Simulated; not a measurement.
# Optical response of a layer of WS2 (model structure)

A sheet has no bulk dielectric constant, so the results for WS2 (model structure) are given per area. The structure is a model built here, which may or may not match a known phase.

Main program and level: unnamed code; DFT, PBE, plane-wave PAW, default files, scalar-relativistic, independent-particle optical response without local fields.

### Step 1. Set-up

The cell holds 3 atoms: 1 W and 2 S. Cell: a = 3.234 Å, b = 3.234 Å, c = 30.036 Å, α = 90.0°, β = 90.0°, γ = 60.0°. All Mo replaced by W in a single layer of MoS2. Vacuum lies along c. The height across the vacuum is the one that the program set for its solve, not the one typed.

### Step 2. Relaxation

The structure was built or cut out here, so it is relaxed before any spectrum is computed.

This step: DFT, PBE, plane-wave PAW, default files, scalar-relativistic, relaxation.

input.yaml

```yaml
crystal:
  lattice:
    - [3.23372308, 0.0, 0.0]
    - [1.61686154, 2.80048634, 0.0]
    - [0.0, 0.0, 19.05749833]
  atoms:
    - { symbol: W, position: [0.33333333, 0.33333333, 0.5] }
    - { symbol: S, position: [0.0, 0.0, 0.41819555] }
    - { symbol: S, position: [0.66666667, 0.66666667, 0.58180445] }
  periodic: [true, true, false]
kpoints:
  mp_grid: { grid: [9, 9, 1] }
scf:
  occupations: { method: fermi_dirac, width: 0.05 }
hamiltonian:
  xc: pbe
  pseudopotentials: { kind: paw }
output:
  forces: true
  stress: true
relax:
  f_tol: 0.02
  max_steps: 50
  cell: {}
```

Command:

```bash
$ dft run input.yaml --threads 4 --pin off --max-ram 8192MiB --backend cpu --events-out ev --progress --plain --runs-dir out
```

Numbers of over 12 decimals in the logs are rounded to 6 here.

The log of the run:

```text
Warning: crystal.periodic: the lattice vector that does not repeat stood 0.000° off the slab's normal, 19.057 Å along it as the deck builds it. The run solves the slab on a vector along the normal, 30.036 Å long, with every atom where it was (on the deck's vector they left 15.94 Å outside them, and the widest stretch free of ions among them is 1.56 Å). A fractional position that the run reports is one of the run's ce [...]
crystal.periodic: the lattice vector that does not repeat stood 0.000° off the slab's normal, 19.057 Å along it as the deck builds it. The run solves the slab on a vector along the normal, 30.036 Å long, with every atom where it was (on the deck's vector they left 15.94 Å outside them, and the widest stretch free of ions among them is 1.56 Å). A fractional position that the run reports is one of the run's cell, which [...]
Engine: dft, aarch64-unknown-linux-gnu
Pseudopotentials: kind: paw
Pseudopotential: W, paw, valence charge 14, recommended cutoff 420 eV (normal), W.paw
Pseudopotential: S, paw, valence charge 6, recommended cutoff 420 eV (normal), S.paw
Functional definition: PBE
  parameter kappa = 0.804
  parameter beta = 0.066725
  exchange = pbe_x(kappa = kappa, mu = beta*pi^2/3)
  correlation = pbe_c(beta = beta)
Crystal: 3 atoms, lattice volume = 272.006 Å³
Basis set: ecut = 420 eV, 5429 PW (Γ), exchange–correlation on 48×48×432 points (8 copies of the dense FFT grid, shifted against one another)
Bands: 17, of which v1, the nominal top of the filled ones, is band 13 counted from 1 (12 counted from 0)
Symmetry: 12 space group operations
Space group: P-3m1 (ITA 164), of the structure as read, at distance tolerance 6.5e-5 Å
k-points: 12 of 81
Non-local potential: W, projectors of the file, l = 0: 3, l = 1: 2, l = 2: 2, l = 3: 1
Non-local potential: S, projectors of the file, l = 0: 2, l = 1: 2, l = 2: 2
PAW form: soft (Blöchl's): semilocal exchange-correlation on the pseudo side does not see the compensation charge
PAW one-centre angular grid: W, 590 points (default); XC on 64 Gauss nodes
PAW one-centre angular grid: S, 110 points (default); XC on 64 Gauss nodes
Initial density: superposition of atomic densities (neutral atoms: chi_scale 0, normalization atom), corrected by the library's trained network
Initial wavefunctions: pseudopotential atomic-orbital guess
Functional: x = pbe(κ = 0.804, μ = 0.219515), c = pbe(β = 0.066725)
SCF iter   1: F=—  HF=-12190.542188 eV  |F-HF|=—  |Δ(HF+E_count)|=         —  Δρ=2.17e-3  dr2=8.71e-3  ethr=1.77e-3  ⟨swp⟩=14.1  Hψ=1955  notcnv=0
preconditioner: auto → LDOS  [insulator: Δε(μ)=0.298 eV  Ē_g=8.389 eV  σ=0.050 eV  W_gap=0.90  n_scr=16 (ndim 8)  ℏωp=9.6 eV  f_vac=0.767  D(μ)=0.58/eV (n_scr^D=4)  ε∞_Penn≈2.3  β→1.0]
SCF iter   2: F=—  HF=-12190.544549 eV  |F-HF|=—  |Δ(HF+E_count)|=   2.36e-3  Δρ=9.31e-4  dr2=4.37e-3  ethr=3.35e-5  ⟨swp⟩=3.4  Hψ=673  notcnv=0
SCF iter   3: F=—  HF=-12190.543502 eV  |F-HF|=—  |Δ(HF+E_count)|=   1.05e-3  Δρ=2.94e-4  dr2=1.09e-3  ethr=1.68e-5  ⟨swp⟩=3.5  Hψ=448  notcnv=0
SCF iter   4: F=—  HF=-12190.543371 eV  |F-HF|=—  |Δ(HF+E_count)|=   1.31e-4  Δρ=8.30e-5  dr2=2.06e-5  ethr=4.19e-6  ⟨swp⟩=2.6  Hψ=324  notcnv=0
SCF iter   5: F=—  HF=-12190.543336 eV  |F-HF|=—  |Δ(HF+E_count)|=   3.45e-5  Δρ=2.05e-5  dr2=1.13e-6  ethr=7.91e-8  ⟨swp⟩=3.7  Hψ=500  notcnv=0
SCF iter   6: F=-12190.543337 eV  HF=-12190.543337 eV  |F-HF|=1.14e-7  |Δ(HF+E_count)|=   5.77e-7  Δρ=4.75e-6  dr2=4.84e-8  ethr=3.85e-10  ⟨swp⟩=6.6  Hψ=1389  notcnv=0
SCF 1 converged in 6 iterations: F = -12190.543337 eV  dr2 = 4.84e-8
  greatest PAW one-centre occupation: 1.000 electrons in one spin orbital (limit 2), on the W atom at site 0 (counted from 0), in its partial waves of l = 0
relax step   1: F+E_penalty+E_count = -12190.54333714 eV  Δ(F+E_penalty+E_count) = +0.000e0 eV  max|allowed force component| = 1.006e-1 eV/Å  Δτ_max = 0.0000 Å  P = -0.605 N/m  Ω = 272.006 Å³  fix = [c, alpha, beta]  reactions: c -0.000 N/m  (6 SCF iters, dr2 threshold 1.00e-7 eV, accepted)
Crystal: 3 atoms, lattice volume = 267.511 Å³
Basis set: ecut = 420 eV, 5321 PW (Γ), exchange–correlation on 48×48×432 points (8 copies of the dense FFT grid, shifted against one another)
Initial density: handed on by an earlier stage of this run
Initial wavefunctions: those handed on with the density
iter 1 solved again at ethr=3.15e-6 eV; its pass at ethr=3.10e-3 eV (dr2=8.18e-4 eV) is discarded
SCF iter   1: F=—  HF=-12190.548842 eV  |F-HF|=—  |Δ(HF+E_count)|=         —  Δρ=6.68e-4  dr2=7.31e-4  ethr=3.15e-6  ⟨swp⟩=5.3  Hψ=2185  notcnv=0
preconditioner: auto → LDOS  [insulator: Δε(μ)=0.278 eV  Ē_g=8.405 eV  σ=0.050 eV  W_gap=0.88  n_scr=16 (ndim 8)  ℏωp=9.6 eV  f_vac=0.765  D(μ)=0.62/eV (n_scr^D=6)  ε∞_Penn≈2.3  β→1.0]
SCF iter   2: F=—  HF=-12190.548853 eV  |F-HF|=—  |Δ(HF+E_count)|=   1.17e-5  Δρ=2.49e-4  dr2=4.71e-4  ethr=2.81e-6  ⟨swp⟩=3.2  Hψ=440  notcnv=0
SCF iter   3: F=—  HF=-12190.548753 eV  |F-HF|=—  |Δ(HF+E_count)|=   1.01e-4  Δρ=8.40e-5  dr2=9.77e-5  ethr=1.81e-6  ⟨swp⟩=3.4  Hψ=408  notcnv=0
SCF iter   4: F=—  HF=-12190.548786 eV  |F-HF|=—  |Δ(HF+E_count)|=   3.35e-5  Δρ=3.79e-5  dr2=4.86e-6  ethr=3.76e-7  ⟨swp⟩=2.7  Hψ=355  notcnv=0
SCF iter   5: F=-12190.548784 eV  HF=-12190.548785 eV  |F-HF|=1.31e-7  |Δ(HF+E_count)|=   1.77e-6  Δρ=8.69e-6  dr2=2.51e-7  ethr=1.15e-9  ⟨swp⟩=6.2  Hψ=1347  notcnv=0
SCF 2 converged in 5 iterations: F = -12190.548784 eV  dr2 = 2.51e-7
relax step   2: F+E_penalty+E_count = -12190.54878439 eV  Δ(F+E_penalty+E_count) = -5.447e-3 eV  max|allowed force component| = 4.408e-2 eV/Å  Δτ_max = 0.0236 Å  P = -0.223 N/m  Ω = 267.511 Å³  energy of the carried Pulay correction = +1.541e-4 eV  fix = [c, alpha, beta]  reactions: c -0.000 N/m  (5 SCF iters, dr2 threshold 3.00e-7 eV, accepted)
Crystal: 3 atoms, lattice volume = 267.073 Å³
iter 1 solved again at ethr=4.44e-7 eV; its pass at ethr=3.10e-3 eV (dr2=1.15e-4 eV) is discarded
SCF iter   1: F=—  HF=-12190.548925 eV  |F-HF|=—  |Δ(HF+E_count)|=         —  Δρ=9.75e-5  dr2=1.03e-4  ethr=4.44e-7  ⟨swp⟩=3.7  Hψ=1788  notcnv=0
preconditioner: auto → LDOS  [insulator: Δε(μ)=0.281 eV  Ē_g=8.417 eV  σ=0.050 eV  W_gap=0.89  n_scr=16 (ndim 8)  ℏωp=9.6 eV  f_vac=0.766  D(μ)=0.60/eV (n_scr^D=6)  ε∞_Penn≈2.3  β→1.0]
SCF iter   2: F=—  HF=-12190.548996 eV  |F-HF|=—  |Δ(HF+E_count)|=   7.17e-5  Δρ=1.37e-4  dr2=2.27e-4  ethr=3.98e-7  ⟨swp⟩=3.4  Hψ=403  notcnv=0
SCF iter   3: F=—  HF=-12190.548965 eV  |F-HF|=—  |Δ(HF+E_count)|=   3.17e-5  Δρ=1.33e-5  dr2=1.09e-6  ethr=3.98e-7  ⟨swp⟩=2.7  Hψ=334  notcnv=0
SCF iter   4: F=-12190.548965 eV  HF=-12190.548965 eV  |F-HF|=1.13e-9  |Δ(HF+E_count)|=   2.68e-7  Δρ=1.85e-6  dr2=9.15e-9  ethr=4.67e-10  ⟨swp⟩=9.8  Hψ=1267  notcnv=0
SCF 3 converged in 4 iterations: F = -12190.548965 eV  dr2 = 9.15e-9
relax step   3: F+E_penalty+E_count = -12190.54896451 eV  Δ(F+E_penalty+E_count) = -1.801e-4 eV  max|allowed force component| = 2.991e-3 eV/Å  Δτ_max = 0.0012 Å  P = -0.012 N/m  Ω = 267.073 Å³  energy of the carried Pulay correction = +1.693e-4 eV  fix = [c, alpha, beta]  reactions: c -0.000 N/m  (4 SCF iters, dr2 threshold 1.21e-7 eV, accepted)
Initial wavefunctions: pseudopotential atomic-orbital guess (no wavefunctions were taken with the density)
iter 1 solved again at ethr=1.53e-7 eV; its pass at ethr=3.10e-3 eV (dr2=3.98e-5 eV) is discarded
SCF iter   1: F=—  HF=-12190.548761 eV  |F-HF|=—  |Δ(HF+E_count)|=         —  Δρ=1.30e-5  dr2=7.34e-8  ethr=1.53e-7  ⟨swp⟩=6.7  Hψ=3117  notcnv=0
preconditioner: auto → LDOS  [insulator: Δε(μ)=0.279 eV  Ē_g=8.418 eV  σ=0.050 eV  W_gap=0.88  n_scr=16 (ndim 8)  ℏωp=9.6 eV  f_vac=0.766  D(μ)=0.61/eV (n_scr^D=6)  ε∞_Penn≈2.3  β→1.0]
SCF iter   2: F=—  HF=-12190.548807 eV  |F-HF|=—  |Δ(HF+E_count)|=   4.56e-5  Δρ=1.91e-6  dr2=7.30e-9  ethr=2.82e-10  ⟨swp⟩=4.7  Hψ=628  notcnv=0
SCF iter   3: F=—  HF=-12190.548807 eV  |F-HF|=—  |Δ(HF+E_count)|=  4.33e-10  Δρ=8.02e-7  dr2=2.68e-9  ethr=2.81e-11  ⟨swp⟩=3.1  Hψ=455  notcnv=0
SCF iter   4: F=—  HF=-12190.548807 eV  |F-HF|=—  |Δ(HF+E_count)|=  4.62e-10  Δρ=1.30e-7  dr2=6.06e-11  ethr=1.03e-11  ⟨swp⟩=3.1  Hψ=399  notcnv=0
SCF iter   5: F=-12190.548807 eV  HF=-12190.548807 eV  |F-HF|=5.46e-12  |Δ(HF+E_count)|=  9.64e-11  Δρ=4.02e-8  dr2=1.08e-11  ethr=1.00e-12  ⟨swp⟩=12.4  Hψ=1664  notcnv=0
SCF 4 converged in 5 iterations: F = -12190.548807 eV  dr2 = 1.08e-11
relax step   4: F+E_penalty+E_count = -12190.54880700 eV  Δ(F+E_penalty+E_count) = +1.575e-4 eV  max|allowed force component| = 2.900e-3 eV/Å  Δτ_max = 0.0000 Å  P = -0.012 N/m  Ω = 267.073 Å³  fix = [c, alpha, beta]  reactions: c -0.000 N/m  stress off target by 1.24e-2 N/m on what of the cell is left free  SCF on the basis re-selected at this cell (its energy is not comparable with the rows above)  (5 SCF iters)
basis re-selected at this cell: Δ(F+E_penalty+E_count) = +1.575e-4 eV, ΔP = -0.000 N/m vs the last step (what re-selecting the basis moved, of the pressure what is left beyond the Pulay correction that the steps carried, after the strain that the cell walked since its last selection, with what the two solves' SCF thresholds leave and, on support functions, any second-order correction that the steps lacked; it is no m [...]
SCF converged after 5 iterations
Free energy (F): -12190.548807 eV
Harris-Foulkes:  -12190.548807 eV  (|F-HF|=5.46e-12)
Internal energy: -12190.542162 eV  (E = F + TS)
E sigma→0 (E₀):  -12190.545485 eV
Entropy (-TS):   -0.006645 eV (-2.215 meV/atom)
Fermi energy:    -4.951772 eV
--- Per-component energies (eV) ---
  E_band       = -622.453290
  E_kinetic    = 664.241888
  E_local      = -43314.671896  (includes V_loc(G=0)·N_el)
  E_nonlocal   = 57.538463
  E_hartree    = 21259.485569
  E_xc         = -460.999321
  E_vxc        = -413.470843  (∫ρ·V_xc dr)
  E_paw        = -9763.089552  (= ΣΔE_a)
  E_vpaw       = -135.061687  (= ΣTr[D̂ρ^β])
  E_aug_tail   = -0.000058  (compensation charges beyond the density's cutoff)
  E_ewald      = 19366.952745
  E_smearing   = -0.006645  (= −TS)
  E_closure    = -0.000000  (closes the sum)
  Σ components = -12190.548807   (vs F -12190.548807, Δ=0.00e0)
--- Forces (eV/Å), atoms counted from 1 ---
  atom   1  W     -0.00000000     0.00000000     0.00000000
  atom   2  S     -0.00000000    -0.00000000     0.00290032
  atom   3  S     -0.00000000     0.00000000    -0.00290032
  max |Σ_I F_I| component: 9.25e-18 eV/Å
--- 2D stress c σ (N/m, compression-positive) ---
       -0.012413       0.000000      -0.000000
        0.000000      -0.012413       0.000000
       -0.000000       0.000000      -0.000000
  P = ½ c Tr σ = -0.0124 N/m
--- Relaxed structure (3 steps of the walk, 3 accepted, 1 SCFs on fresh bases) ---
  F+E_penalty+E_count = -12190.54880700 eV   max|allowed force component| = 2.900e-3 eV/Å   (the final SCF, on the basis selected at the relaxed cell)
  cell:  # Å, volume = 267.0735 Å³
    - [3.204272, 0.0, 0]
    - [1.602136, 2.774981, 0]
    - [0, 0, 30.035953]
  atoms:
    - { symbol: W, position: [0.333333, 0.333333, 0.317245] }
    - { symbol: S, position: [-8.85312106123695e-19, 0, 0.264597] }
    - { symbol: S, position: [0.666667, 0.666667, 0.369892] }
```

Wall time 3.8 s (4 threads of Arm Neoverse V2, shared host); peak memory 0.53 GiB.

With the open boundary the program solves in a cell lengthened to 30.0 Å along the normal; volumes below are of that cell.

Step by step:

```tsv
step	energy less that of the first step (eV)	largest force component (eV/Å)	volume (Å³)
1	0.0000	0.1006	272.01
2	-0.0054	0.0441	267.51
3	-0.0056	0.0030	267.07
4*	-0.0055	0.0029	267.07
```

Relaxation steps marked * repeat the geometry before them on a plane-wave basis chosen anew for their cell, so energy and pressure can jump there.

The run keeps the 12 symmetry operations that it works with, so distortions that break them were not tested.

```tsv
cell as run	before	after	change
a (Å)	3.234	3.204	-0.9 %
b (Å)	3.234	3.204	-0.9 %
```

The atoms that moved most (Å, along periodic axes as changes of fractional coordinates times the final cell, across vacuum about the mean position):

```tsv
atom	dx	dy	dz	length
S3	0.000	0.000	0.022	0.022
S2	0.000	0.000	-0.022	0.022
```

Final coordinates:

```xyz
3
Lattice="3.2043 0.0000 0.0000 1.6021 2.7750 0.0000 0.0000 0.0000 30.0360" Properties=species:S:1:pos:R:3
W     1.6021    0.9250    9.5287
S     0.0000    0.0000    7.9474
S     3.2043    1.8500   11.1101
```

The relaxation ends with a largest force component of 0.0029 eV/Å.

### Step 3. Ground state and bands

First the ground state: is it a metal or has it a gap?

This step: DFT, PBE, plane-wave PAW, default files, scalar-relativistic, ground state.

The cell differs from the one that the last finished run ended in (c 30.036 → 18.160 Å).

input.yaml

```yaml
crystal:
  lattice:
    - [3.2042717358, 0.0, 0.0]
    - [1.6021358679, 2.7749807238, 0.0]
    - [0.0, 0.0, 18.16]
  atoms:
    - { symbol: W, position: [0.3333333333, 0.3333333333, 0.5] }
    - { symbol: S, position: [0.0, 0.0, 0.4129229208] }
    - { symbol: S, position: [0.6666666667, 0.6666666667, 0.5870770792] }
kpoints:
  mp_grid: { grid: [10, 10, 1] }
  band_path:
    path:
      - [0.0, 0.0, 0.0]
      - [0.0, -0.5, 0.0]
      - [0.33333333, -0.33333333, 0.0]
      - [0.0, 0.0, 0.0]
    npoints: 20
scf:
  occupations: { method: fermi_dirac, width: 0.05 }
  n_extra_bands: 7
hamiltonian:
  xc: pbe
  pseudopotentials: { kind: paw }
output:
  forces: true
  stress: true
  populations: true
  write_bands: true
  write_density: true
  write_potential: true
  elf: true
  volumetric_format: npy
```

The log of the run:

```text
[...]
Crystal: 3 atoms, lattice volume = 161.475 Å³
Basis set: ecut = 420 eV, 3217 PW (Γ), exchange–correlation on 48×48×250 points (8 copies of the dense FFT grid, shifted against one another)
Bands: 20, of which v1, the nominal top of the filled ones, is band 13 counted from 1 (12 counted from 0)
Symmetry: 12 space group operations
[...]
k-points: 14 of 100
[...]
SCF iter   1: F=—  HF=-12190.560234 eV  |F-HF|=—  |Δ(HF+E_count)|=         —  Δρ=2.52e-3  dr2=1.32e-2  ethr=1.77e-3  ⟨swp⟩=9.2  Hψ=1936  notcnv=0  defer=5
[...]
SCF iter   7: F=-12190.561049 eV  HF=-12190.561049 eV  |F-HF|=5.73e-10  |Δ(HF+E_count)|=   4.64e-8  Δρ=8.09e-7  dr2=2.39e-9  ethr=8.87e-11  ⟨swp⟩=10.9  Hψ=2068  notcnv=0
SCF 1 converged in 7 iterations: F = -12190.561049 eV  dr2 = 2.39e-9
[...]
NSCF: frozen V_eff on 61 k-points
SCF converged after 7 iterations
an eigenvalue changed by more than its tolerance at an iteration that met the thresholds in force, so the SCF went on 1 time: the last check found none over its tolerance
Free energy (F): -12190.561049 eV
[...]
Internal energy: -12190.552138 eV  (E = F + TS)
E sigma→0 (E₀):  -12190.556594 eV
Entropy (-TS):   -0.008911 eV (-2.970 meV/atom)
Fermi energy:    0.662142 eV
[...]
--- Forces (eV/Å), atoms counted from 1 ---
  atom   1  W     -0.00000000     0.00000000     0.00000000
  atom   2  S     -0.00000000     0.00000000    -0.02278435
  atom   3  S      0.00000000    -0.00000000     0.02278435
  max |Σ_I F_I| component: 4.63e-18 eV/Å
--- Stress (GPa, compression-positive) ---
       -0.048425       0.000000       0.000000
        0.000000      -0.048425       0.000000
        0.000000       0.000000       0.071384
  P = ⅓ Tr σ = -0.0085 GPa (-0.085 kbar)
--- Band table (eV; the first three rows and the last of 14) ---
  k-point 0: bands = [... 9 lower, -2.5624, -0.2180, -0.1327, -0.1327, 0.1256, 0.1256, 4.0474, 4.0474, ... 3 higher]
  k-point 1: bands = [... 9 lower, -2.1535, -1.3536, -0.8571, -0.2628, 0.7021, 0.8411, 3.5880, 3.9932, ... 3 higher]
  k-point 2: bands = [... 9 lower, -3.1502, -1.8223, -1.4212, -0.5916, 1.1254, 1.4157, 3.2859, 4.0137, ... 3 higher]
  k-point 13: bands = [... 9 lower, -3.7566, -3.4509, -3.1536, 1.0775, 1.0995, 2.0829, 3.7614, 4.8186, ... 3 higher]
--- Löwdin populations: 3 sites ---
  site symbol       q [e]
     0      W     13.4879
     1      S      6.1412
     2      S      6.1412
  spilling = 0.008835 (of n_electrons = 26.000000)
```

Elapsed: 1.8 s, on 4 threads; peak memory 0.45 GiB; 6.5 s of CPU time.

Reading the cycles: dr2 is the Hartree energy of the density residual (eV), the measure of convergence; HF is the Harris–Foulkes estimate of the energy, which meets the free energy F at convergence.

This step gave:

| Quantity | Value |
| --- | --- |
| free energy | -12190.5610 eV |
| Fermi energy | 0.6621 eV |
| electrons | 26 |
| symmetry operations | 12 |
| gap on the path | 0 eV |

There are states at the Fermi level within the smearing, so the occupations stay smeared and the carriers get a Drude term. The cell is left with forces up to 0.02 eV/Å after its relaxation.

The electronic bands at the labelled points (eV, zero at the Fermi level; # counts the bands kept):

```tsv
point	#4	#5	#6	#7	#8	#9	#10	#11
Γ	-3.23	-0.88	-0.80	-0.80	-0.54	-0.54	3.38	3.38
halfway	-3.91	-2.59	-2.18	-1.54	0.70	0.94	2.84	3.44
M	-4.29	-3.19	-2.19	-1.94	1.62	2.30	3.77	4.07
halfway	-4.40	-3.98	-3.30	-0.73	1.36	1.84	2.99	4.25
K	-4.16	-4.16	-4.03	0.66	0.66	0.87	3.64	3.64
halfway	-3.77	-3.64	-2.40	-0.69	0.04	1.49	2.58	3.66
Γ	-3.23	-0.88	-0.80	-0.80	-0.54	-0.54	3.38	3.38
```

ELF in the ca plane at fractional y = 0.000, with atoms of S within 0.2 Å of it. It is the smooth field of the valence electrons, not physical close to the nuclei.

Ten even steps from '0' (0.00) to '9' (0.93), each cell a mean:
```
00000000000014799726742110000000000000000000
00000000000002589988632234321000000000000000
00000000000000135666322257765200000000000000
00000000000000000122222268887410000000000000
00000000000000012344222258876310000000000000
00000000000001367887522246653100000000000000
00000000000013699867742222110000000000000000
00000000000014899604742100000000000000000000
```
Atoms in or near the plane, at fractional coordinates: S at (0.41, 0.00).

Valence density in the ca plane at fractional y = 0.000, with atoms of S within 0.2 Å of it. It is the smooth field of the valence electrons, not physical close to the nuclei.

Ten even steps from '0' (0.0 e/Å³) to '9' (1.0 e/Å³), each cell a mean:
```
00000000000000027969731110000000000000000000
00000000000000013798532222110000000000000000
00000000000000001234344444320000000000000000
00000000000000000112367556531000000000000000
00000000000000000122356555421000000000000000
00000000000000002465433333210000000000000000
00000000000000015999632111100000000000000000
00000000000000028938731110000000000000000000
```
Atoms in or near the plane, at fractional coordinates: S at (0.41, 0.00).

[end of part 1 of 2]

[Logs are printed without paths, hosts, clocks, repeated set-up lines and the standing remarks that a program may print on its own settings, such as how far it seeks lower states.]

[Hosts, paths, dates, database ids (printed as entryN), source tags and the programs' standing remarks are cut or masked in the printed files.]
